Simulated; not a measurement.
# Collinear magnetic orders of Fe

A self-consistent run ends on one state, which hangs on the start. Several orders of Fe are therefore started and their energies compared.

Calculated with an electronic-structure code; PBEsol; plane-wave spin-polarised DFT, collinear, default PAW files, self-consistent single point.

Most raw output is cut from this account.

The database entry behind the starting cell differs from later determinations by our own check (about 0.2 % short), so it need not match the best structure at ambient conditions.

## (1) Set-up

Symmetry: Im-3m, No. 229, cubic system. Conventional cell: a = 2.860 Å, b = 2.860 Å, c = 2.860 Å, α = 90.00°, β = 90.00°, γ = 90.00°. Fe has 8 Fe at 2.48 Å nearest.

## (2) Run 1 (ferro +)

The first start has every moment pointing the same way.

File input.yaml:

```yaml
crystal:
  lattice:
    - [-1.43024, 1.43024, 1.43024]
    - [1.43024, -1.43024, 1.43024]
    - [1.43024, 1.43024, -1.43024]
  atoms:
    - { symbol: Fe, position: [0.0, 0.0, 0.0], spin: 2.8 }
magnetization:
  spin_polarized: true
kpoints:
  mp_grid: { grid: [22, 22, 22] }
hamiltonian:
  xc: pbesol
scf:
  occupations: { method: fermi_dirac, width: 0.1 }
  lower_state_search: "off"
checkpoint:
  write: ground.run
  compress: false
  write_wavefunctions: false
  write_every: 100000
```

On the command line:

```console
$ dft run input.yaml --threads 4 --pin off --max-ram 8192MiB --backend cpu --events-out ev --progress --plain --runs-dir out
```

Elapsed: 2.8 s, on 4 threads of Arm Neoverse V1, shared host; peak memory 0.33 GiB; 10 s of CPU time.

Site moment by atom:

```csv
atom,site moment (μB)
Fe1,2.26
```

The run ends ferromagnetic, with moments up to 2.26 μB.

## (3) Run 2 (antiferro q=(1/2,1/2,1/2) +−)

Wavevectors q are in fractions of the reciprocal vectors of the first cell as typed.

Now an order with opposed moments, at the same cutoff and smearing.

This order needs a doubled cell of 2 atoms.

input.yaml, the sections that differ from step 2:

```yaml
crystal:
  lattice:
    - [-2.86048, 2.86048, 2.86048]
    - [0.0, 0.0, 2.86048]
    - [0.0, 2.86048, 0.0]
  atoms:
    - { symbol: Fe, position: [0.0, 0.0, 0.0], spin: 2.8 }
    - { symbol: Fe, position: [0.5, 0.0, 0.0], spin: -2.8 }
kpoints:
  mp_grid: { grid: [11, 22, 22] }
# magnetization, hamiltonian, scf, checkpoint: as in step 2
```

It took 3.3 s on 4 threads; peak memory 0.39 GiB.

Site moment by atom:

```csv
atom,site moment (μB)
Fe1,1.62
Fe2,-1.62
```

The run ends antiferromagnetic, with moments up to 1.62 μB, 421 meV an atom above the first run in free energy.

## (4) Order 3, typed as antiferro q=(0,0,1/2) +−

The density is converged from the given moments; the state reached depends on that start.

This order needs a doubled cell of 2 atoms.

This run holds the same structure in another cell (a 4.954 → 2.477 Å, b 2.860 → 2.477 Å, c 2.860 → 4.954 Å, α 90.0 → 109.5°, β 54.7 → 109.5°, γ 54.7 → 109.5°).

input.yaml, the sections that differ from step 3:

```yaml
crystal:
  lattice:
    - [-1.43024, 1.43024, 1.43024]
    - [1.43024, -1.43024, 1.43024]
    - [2.86048, 2.86048, -2.86048]
  atoms:
    - { symbol: Fe, position: [0.0, 0.0, 0.0], spin: 2.8 }
    - { symbol: Fe, position: [0.0, 0.0, 0.5], spin: -2.8 }
kpoints:
  mp_grid: { grid: [22, 22, 11] }
# magnetization, hamiltonian, scf, checkpoint: as in step 3
```

Run time: 10 s. Hardware: 4 threads; peak memory 0.74 GiB; 40 s of CPU time.

Site moment by atom:

```csv
atom,site moment (μB)
Fe1,2.01
Fe2,-2.01
```

The run ends antiferromagnetic, with moments up to 2.01 μB, 206 meV an atom above the first run in free energy.

## (5) The states side by side

Lowest of the starts tried; no proof of the ground state. Ranking, by row:

```csv
typed order,final state,order kept,energy over the lowest (meV an atom),energy (meV a magnetic atom),largest moment (μB),net moment (μB a cell),atoms
ferro +,ferromagnetic,yes,0,0,2.258,2.218,1
"antiferro q=(0,0,1/2) +-",antiferromagnetic,yes,205.8,205.8,2.009,0,2
"antiferro q=(1/2,1/2,1/2) +-",antiferromagnetic,yes,420.5,420.5,1.615,0,2
```

## (6) Do the couplings give these energies?

Couplings from a run on the lowest state (constrained moments), the nearest shells, then any above a tenth of the largest J:

```csv
pair,distance (Å),mean J (meV),range within the shell (meV)
Fe–Fe,2.48,11.2,0
Fe–Fe,2.86,11.1,0
Fe–Fe,4.05,-0.0765,0
Fe–Fe,4.74,-1.99,0
Fe–Fe,4.95,0.546,0
Fe–Fe,5.72,0.164,0
Fe–Fe,6.23,-0.0451,0
Fe–Fe,6.40,0.106,0
Fe–Fe,7.43,0.701,1.6
```

With E = −Σ J e·e over ordered pairs, summed pair by pair out to 10.21 Å, the orders cost (meV a magnetic atom):

```csv
typed order,self-consistent,from the couplings
ferro +,0.0,0.0
"antiferro q=(0,0,1/2) +-",205.8,150.1
"antiferro q=(1/2,1/2,1/2) +-",420.5,138.0
```

## (7) Results

```yaml
lowest_state_found: ferromagnetic (typed ferro +)
largest_site_moment_in_that_state: 2.26 μB
net_moment_a_cell_in_that_state: 2.22 μB
next_state: antiferromagnetic, 206 meV a magnetic atom higher
```

Of the runs that finished, the ferromagnetic state from the start «ferro +» lies lowest, with moments up to 2.26 μB, 206 meV a magnetic atom below the next, an antiferromagnetic state. The couplings rank the orders otherwise than the self-consistent runs; why was not tested.

What this leaves open: Only free energies at a smearing of 0.1 eV are compared; with states at the Fermi level the differences shift at zero width. Only 3 distinct end states were reached, which is no proof of the ground state: further patterns and wavevectors are not in the ranking. The cell is a database entry; whether it is the phase that this substance takes at low temperature was not checked, so the results belong to this structure alone. The program's own search for lower states was off in the run that this rests on.

[Logs and program files are shortened in this print: banners, set-up blocks, solver, clock and traceback lines can be left out without a mark of their own.]

[Logs are printed without paths, hosts, clocks, repeated set-up lines and the standing remarks that a program may print on its own settings, such as how far it seeks lower states.]

[Hosts, paths, dates, database ids (printed as entryN), source tags and the programs' standing remarks are cut or masked in the printed files.]

[Where a cell is said to come from a database of computed structures, the database is the Materials Project.]
